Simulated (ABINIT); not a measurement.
# TaAgO3 (Pm-3m): one start, several treatments of the self-energy, part 2 of 2

How much does the gap of TaAgO3 (Pm-3m) depend on the approximation to the self-energy?

ABINIT 10.8.3.22 (patched build); PBEsol and many-body steps on it, plane waves. Known limits of the many-body steps: not at the basis limit; d shell near the gap, gap tends to lie low; no spin-orbit coupling; coarse k mesh.

So far. Step 5 (G0W0, von der Linden-Horsch plasmon pole): Against G0W0 in ABINIT (2×2×2 mesh, 67 bands, screening to 114.3 eV, Godby-Needs plasmon pole), the gap moves by −0.274 eV. Step 6 (G0W0, Hybertsen-Louie plasmon pole): Against G0W0 in ABINIT (2×2×2 mesh, 67 bands, screening to 114.3 eV, Godby-Needs plasmon pole), the gap moves by −0.216 eV.

### 7. One-shot COHSEX

This step: one-shot COHSEX on PBEsol, plane waves, norm-conserving pseudopotentials.

run.abi reads:

```
acell 3*1.0 Angstrom
rprim 
  3.999370000000 0.000000000000 0.000000000000
  0.000000000000 3.999370000000 0.000000000000
  0.000000000000 0.000000000000 3.999370000000
ntypat 3
znucl 73 47 8
natom 5
typat 1 2 3 3 3
xred 
  0.000000000000 0.000000000000 0.000000000000
  0.500000000000 0.500000000000 0.500000000000
  0.000000000000 0.000000000000 0.500000000000
  0.000000000000 0.500000000000 0.000000000000
  0.500000000000 0.000000000000 0.000000000000
pp_dirpath "pseudos"
pseudos "Ta.upf, Ag.upf, O.upf"
ecut 37
ngkpt 2 2 2
nshiftk 1
shiftk 0 0 0
kptopt 1
chksymbreak 0
istwfk *1
occopt 1
irdwfk 1
optdriver 4
nband 67
gwcalctyp 7
ecutsigx 37
symsigma 1
nkptgw 3
kptgw 
  0.5000000000 0.5000000000 0.0000000000
  0.0000000000 0.0000000000 0.0000000000
  0.5000000000 0.0000000000 0.0000000000
bdgw 
  23 27
  23 29
  24 28
ecuteps 4.2
irdscr 1
indata_prefix "in"
outdata_prefix "out"
tmpdata_prefix "tmp"
```

Command:

```
$ abinit run.abi > log
```

Numbers of over 12 decimals in the logs are rounded to 6 here.

The log of the run:

```text
.Version 10.8.3.22 of ABINIT. v10.8.2 released Aug 2026.

 Symmetries : space group Pm -3 m (#221); Bravais cP (primitive cubic)
[... echo of the input left out ...]
== DATASET  1 ==================================================================
-   mpi_nproc: 1, omp_nthreads: -1 (-1 if OMP is not activated)

--- !DatasetInfo
iteration_state: {dtset: 1, }
dimensions: {natom: 5, nkpt: 4, mband: 67, nsppol: 1, nspinor: 1, nspden: 1, mpw: 4697, }
cutoff_energies: {ecut:  37.0, pawecutdg:  -1.0, }
[...]
Band     E0 <VxcDFT>   SigX SigC(E0)      Z dSigC/dE  Sig(E)    E-E0       E
[...]
27  10.688 -17.776 -11.640  -5.780   1.000   0.000 -17.419   0.357  11.044
       28  10.688 -17.776 -11.640  -5.780   1.000   0.000 -17.419   0.357  11.044

== END DATASET(S) ==============================================================
================================================================================

 -outvars: echo values of variables after computation  --------
           etotal      0.0000000000E+00
            nband          67
             nkpt           4
          spgroup         221
 [... the other variables as echoed above ...]

 Calculation completed.
```

The job ended after 6.8 s (1 MPI rank of Arm Neoverse V1, shared host; peak memory 0.28 GiB).

Numbers from this step:

```
quasiparticle gap on the points computed              : 2.91 eV
starting gap on the mesh                              : 1.588 eV
k of the valence top                                  : 0.5, 0.5, 0
k of the conduction bottom                            : 0, 0, 0
least direct quasiparticle gap on the computed points : 4.044 eV
```

Against G0W0 in ABINIT (2×2×2 mesh, 67 bands, screening to 114.3 eV, Godby-Needs plasmon pole), the gap moves by +0.643 eV.

### 8. One-shot Hartree-Fock

This step: one-shot Hartree-Fock on PBEsol, plane waves, norm-conserving pseudopotentials.

Changes to run.abi since step 7:

```diff
@@ -27,4 +27,4 @@
 optdriver 4
-nband 67
-gwcalctyp 7
+nband 29
+gwcalctyp 5
 ecutsigx 37
@@ -40,4 +40,4 @@
   24 28
-ecuteps 4.2
-irdscr 1
+ixc_sigma 40
+fftgw 31
 indata_prefix "in"
```

Command:

```
$ abinit run.abi > log
```

The log of the run:

```text
.Version 10.8.3.22 of ABINIT. v10.8.2 released Aug 2026.

 Symmetries : space group Pm -3 m (#221); Bravais cP (primitive cubic)
[... echo of the input left out ...]
== DATASET  1 ==================================================================
-   mpi_nproc: 1, omp_nthreads: -1 (-1 if OMP is not activated)

--- !DatasetInfo
iteration_state: {dtset: 1, }
dimensions: {natom: 5, nkpt: 4, mband: 29, nsppol: 1, nspinor: 1, nspden: 1, mpw: 4697, }
cutoff_energies: {ecut:  37.0, pawecutdg:  -1.0, }
[...]
Band     E0 <VxcDFT>   SigX SigC(E0)      Z dSigC/dE  Sig(E)    E-E0       E
[...]
27  10.688 -17.776 -11.640   0.000   1.000   0.000 -11.640   6.137  16.824
       28  10.688 -17.776 -11.640   0.000   1.000   0.000 -11.640   6.137  16.824

== END DATASET(S) ==============================================================
================================================================================

 -outvars: echo values of variables after computation  --------
           etotal      0.0000000000E+00
            nband          29
             nkpt           4
          spgroup         221
 [... the other variables as echoed above ...]

 Calculation completed.
```

Wall time 6.2 s (1 MPI rank); peak memory 0.27 GiB.

This step gave:

```
quasiparticle gap on the points computed              : 11.60 eV
starting gap on the mesh                              : 1.588 eV
k of the valence top                                  : 0.5, 0.5, 0
k of the conduction bottom                            : 0, 0, 0
least direct quasiparticle gap on the computed points : 12.97 eV
```

Against G0W0 in ABINIT (2×2×2 mesh, 67 bands, screening to 114.3 eV, Godby-Needs plasmon pole), the gap moves by +9.331 eV.

### 9. Screening, 2×2×2 mesh, 67 bands, screening to 114.3 eV

This step: RPA screening on PBEsol, plane waves, norm-conserving pseudopotentials.

Changes to run.abi since step 8:

```diff
@@ -26,18 +26,14 @@
 irdwfk 1
-optdriver 4
-nband 29
-gwcalctyp 5
-ecutsigx 37
-symsigma 1
-nkptgw 3
-kptgw 
-  0.5000000000 0.5000000000 0.0000000000
-  0.0000000000 0.0000000000 0.0000000000
-  0.5000000000 0.0000000000 0.0000000000
-bdgw 
-  23 27
-  23 29
-  24 28
-ixc_sigma 40
-fftgw 31
+optdriver 3
+nband 67
+ecuteps 4.2
+inclvkb 2
+awtr 1
+symchi 1
+gwcalctyp 2
+nfreqre 16
+freqremax 40 eV
+nfreqim 8
+spmeth 1
+nomegasf 120
 indata_prefix "in"
```

Command:

```
$ abinit run.abi > log
```

The log of the run:

```text
.Version 10.8.3.22 of ABINIT. v10.8.2 released Aug 2026.

 Symmetries : space group Pm -3 m (#221); Bravais cP (primitive cubic)
[... echo of the input left out ...]
== DATASET  1 ==================================================================
-   mpi_nproc: 1, omp_nthreads: -1 (-1 if OMP is not activated)

--- !DatasetInfo
iteration_state: {dtset: 1, }
dimensions: {natom: 5, nkpt: 4, mband: 67, nsppol: 1, nspinor: 1, nspden: 1, mpw: 4697, }
cutoff_energies: {ecut:  37.0, pawecutdg:  -1.0, }
electrons: {nelect:   5.00000000E+01, charge:   0.00000000E+00, occopt:   1.00000000E+00, tsmear:   1.00000000E-02, }

 SCREENING: Calculation of the susceptibility and dielectric matrices

 Based on a program developped by R.W. Godby, V. Olevano, G. Onida, and L. Reining.
 Incorporated in ABINIT by V. Olevano, G.-M. Rignanese, and M. Torrent.
.Using double precision arithmetic ; gwpc =  8

[... cell and pseudopotentials left out ...]
--------------------------------------------------------------------------------

 ==== K-mesh for the wavefunctions ====
 Number of points in the irreducible wedge :     4
[... list of points left out ...]
 Together with 48 symmetry operations and time-reversal symmetry
 yields     8 points in the full Brillouin Zone.

 ==== Q-mesh for the screening function ====
 Number of points in the irreducible wedge :     4
[... list of points left out ...]
 Together with 48 symmetry operations and time-reversal symmetry
 yields     8 points in the full Brillouin Zone.

 setmesh: FFT mesh size selected  =    27x   27x   27
          total number of points  =        19683

 vcoul_init : cutoff-mode = AUXILIARY_FUNCTION
 q-points for optical limit:   1
     1)      0.000010    0.000020    0.000030

- screening: taking advantage of time-reversal symmetry
- Maximum band index for partially occupied states nbvw = 25
- Remaining bands to be divided among processors   nbcw = 42
- Number of bands treated by each node ~42

 Number of electrons calculated from density =   50.0000; Expected =   50.0000
 average of density, n =  0.115824
 r_s =    1.2726
 omega_plasma =   32.8288 [eV]

 calculating chi0 at frequencies [eV] :
  1    0.000000E+00    0.000000E+00
  2    2.666667E+00    0.000000E+00
  3    5.333333E+00    0.000000E+00
[...]
23    0.000000E+00    8.360922E+01
 24    0.000000E+00    1.177227E+02

--------------------------------------------------------------------------------
  q-point number  1        q = ( 0.000000, 0.000000, 0.000000) [r.l.u.]
--------------------------------------------------------------------------------
[... chi0 elements left out ...]
  [... further frequencies ...]

 No. of calculated frequencies >  15, stop printing
 For q-point:  0.000010 0.000020 0.000030
  dielectric constant =  11.9546
  dielectric constant without local fields =  12.5263

  Average fulfillment of the sum rule on Im[epsilon] for q-point    1 :     36.76  [%]
[... wings left out ...]
  q-point number  2        q = ( 0.500000, 0.000000, 0.000000) [r.l.u.]
--------------------------------------------------------------------------------
[... chi0 elements left out ...]
  [... further frequencies ...]

 No. of calculated frequencies >  15, stop printing
  Average fulfillment of the sum rule on Im[epsilon] for q-point    2 :     47.50  [%]

 [... 2 further q-points ...]
```

Run time: 27 s. Hardware: 1 MPI rank; peak memory 0.28 GiB.

This step gave:

```yaml
eps_infinity_with_local_fields_on_this_mesh_along_the_program_s_q_direction: 11.95
the_same_without_local_fields: 12.53
plasma_frequency: 32.83 eV
plane_waves_in_the_screening_matrix: 179
```

### 10. G0W0, contour deformation

This step: G0W0 on PBEsol, plane waves, norm-conserving pseudopotentials.

Changes to run.abi since step 9:

```diff
@@ -26,14 +26,18 @@
 irdwfk 1
-optdriver 3
+optdriver 4
 nband 67
+gwcalctyp 2
+ecutsigx 37
+symsigma 1
+nkptgw 3
+kptgw 
+  0.5000000000 0.5000000000 0.0000000000
+  0.0000000000 0.0000000000 0.0000000000
+  0.5000000000 0.0000000000 0.0000000000
+bdgw 
+  23 27
+  23 29
+  24 28
 ecuteps 4.2
-inclvkb 2
-awtr 1
-symchi 1
-gwcalctyp 2
-nfreqre 16
-freqremax 40 eV
-nfreqim 8
-spmeth 1
-nomegasf 120
+irdscr 1
 indata_prefix "in"
```

Command:

```
$ abinit run.abi > log
```

The log of the run:

```text
.Version 10.8.3.22 of ABINIT. v10.8.2 released Aug 2026.

 Symmetries : space group Pm -3 m (#221); Bravais cP (primitive cubic)
[... echo of the input left out ...]
== DATASET  1 ==================================================================
-   mpi_nproc: 1, omp_nthreads: -1 (-1 if OMP is not activated)

--- !DatasetInfo
iteration_state: {dtset: 1, }
dimensions: {natom: 5, nkpt: 4, mband: 67, nsppol: 1, nspinor: 1, nspden: 1, mpw: 4697, }
cutoff_energies: {ecut:  37.0, pawecutdg:  -1.0, }
[...]
Band     E0 <VxcDFT>   SigX SigC(E0)      Z dSigC/dE  Sig(E)    E-E0       E
[...]
28  10.688 -17.776 -11.640  -3.839   0.723  -0.384 -16.116   1.661  12.348
       28   0.000   0.000   0.000  -0.052   0.000   0.000  -0.038  -0.038  -0.038

== END DATASET(S) ==============================================================
================================================================================

 -outvars: echo values of variables after computation  --------
           etotal      0.0000000000E+00
            nband          67
             nkpt           4
          spgroup         221
 [... the other variables as echoed above ...]

 Calculation completed.
```

Elapsed: 12 s, on 1 MPI rank; peak memory 0.32 GiB.

Numbers from this step:

```
G0W0 gap on the points computed              : 2.315 eV
starting gap on the mesh                     : 1.588 eV
k of the valence top                         : 0.5, 0.5, 0
k of the conduction bottom                   : 0, 0, 0
least direct G0W0 gap on the computed points : 3.455 eV
```

Against G0W0 in ABINIT (2×2×2 mesh, 67 bands, screening to 114.3 eV, Godby-Needs plasmon pole), the gap moves by +0.048 eV.

### 11. The runs together

Times are wall times on 1 MPI rank of Arm Neoverse V1, shared host, good to a factor of about two. A run's time includes the screening step that it read.

| run | mesh | bands | screening cutoff (eV) | DFT gap (eV) | gap on the mesh (eV) | direct (eV) | ε∞ used | time |
| --- | --- | --- | --- | --- | --- | --- | --- | --- |
| G0W0, Godby-Needs plasmon pole | 2×2×2 | 67 | 114.3 | 1.588 | 2.267 | 3.415 | 11.64 | 39 s |
| G0W0, von der Linden-Horsch plasmon pole | 2×2×2 | 67 | 114.3 | 1.588 | 1.993 | 3.202 | 11.64 | 32 s |
| G0W0, Hybertsen-Louie plasmon pole | 2×2×2 | 67 | 114.3 | 1.588 | 2.051 | 3.430 | 11.64 | 38 s |
| one-shot COHSEX | 2×2×2 | 67 | 114.3 | 1.588 | 2.910 | 4.044 | 11.64 | 30 s |
| one-shot Hartree-Fock | 2×2×2 | - | - | 1.588 | 11.598 | 12.971 | - | 6.2 s |
| G0W0, contour deformation | 2×2×2 | 67 | 114.3 | 1.588 | 2.315 | 3.455 | 11.95 | 39 s |

### 12. Summary of results

```yaml
g0w0_godby_needs_plasmon_pole: 2.267 eV
g0w0_von_der_linden_horsch_plasmon_pole: 1.993 eV
g0w0_hybertsen_louie_plasmon_pole: 2.051 eV
one_shot_cohsex: 2.910 eV
one_shot_hartree_fock: 11.598 eV
g0w0_contour_deformation: 2.315 eV
known_limits: not at the basis limit; d shell near the gap, gap tends to lie low; no spin-orbit coupling; coarse k mesh
```

What this shows: G0W0, von der Linden-Horsch plasmon pole: −0.274 eV against G0W0, Godby-Needs plasmon pole. G0W0, Hybertsen-Louie plasmon pole: −0.216 eV against G0W0, Godby-Needs plasmon pole. One-shot COHSEX: +0.643 eV against G0W0, Godby-Needs plasmon pole. One-shot Hartree-Fock: +9.331 eV against G0W0, Godby-Needs plasmon pole. G0W0, contour deformation: +0.048 eV against G0W0, Godby-Needs plasmon pole. Bare exchange alone opens the gap to 11.60 eV; against G0W0, correlation takes back 9.33 eV. Static COHSEX lies above G0W0: it lacks the factor Z and overstates the Coulomb hole of the filled states. Bands and cutoff are finite, so the gap is not at the basis limit. The miss can reach some tenths of an eV and take either sign; the mesh is an error of its own. In the G0W0 runs levels were corrected at 3 k points alone, so a gap called «on the mesh» is the least over those, and an edge elsewhere would be missed. The 2×2×2 mesh is coarse for this cell, which bears on the long-range parts of exchange and screening. This is the ideal cubic cell; many perovskites, halides above all, are cubic only on average, and local tilts or off-centring can widen the gap. A d shell, filled or nearly so, lies near the gap. One-shot GW converges very slowly in bands there, not always from below, and on a semilocal start the gap tends to come out low; starts rich in exact exchange can overshoot instead. The many-body steps are scalar-relativistic: spin-orbit coupling is not in them.

[Paths, hosts, dates, memory and timing lines, banners, echoed tables and standing remarks are left out of the program output.]

[Logs are printed without paths, hosts, clocks, repeated set-up lines and the standing remarks that a program may print on its own settings, such as how far it seeks lower states.]

[Runs of the session that timed out or met a known fault of the program may be left out.]

[Hosts, paths, dates, database ids (printed as entryN), source tags and the programs' standing remarks are cut or masked in the printed files.]

[G0W0 gaps are taken among the corrected bands and points alone; a level outside them can change the order at an edge.]

[Where the unnamed code stands beside ABINIT at settings called matched, ABINIT's density can come from a denser mesh and the files from another edition; pairs whose starting gaps differed by over 0.03 eV were left out, so agreement reads better than it is.]
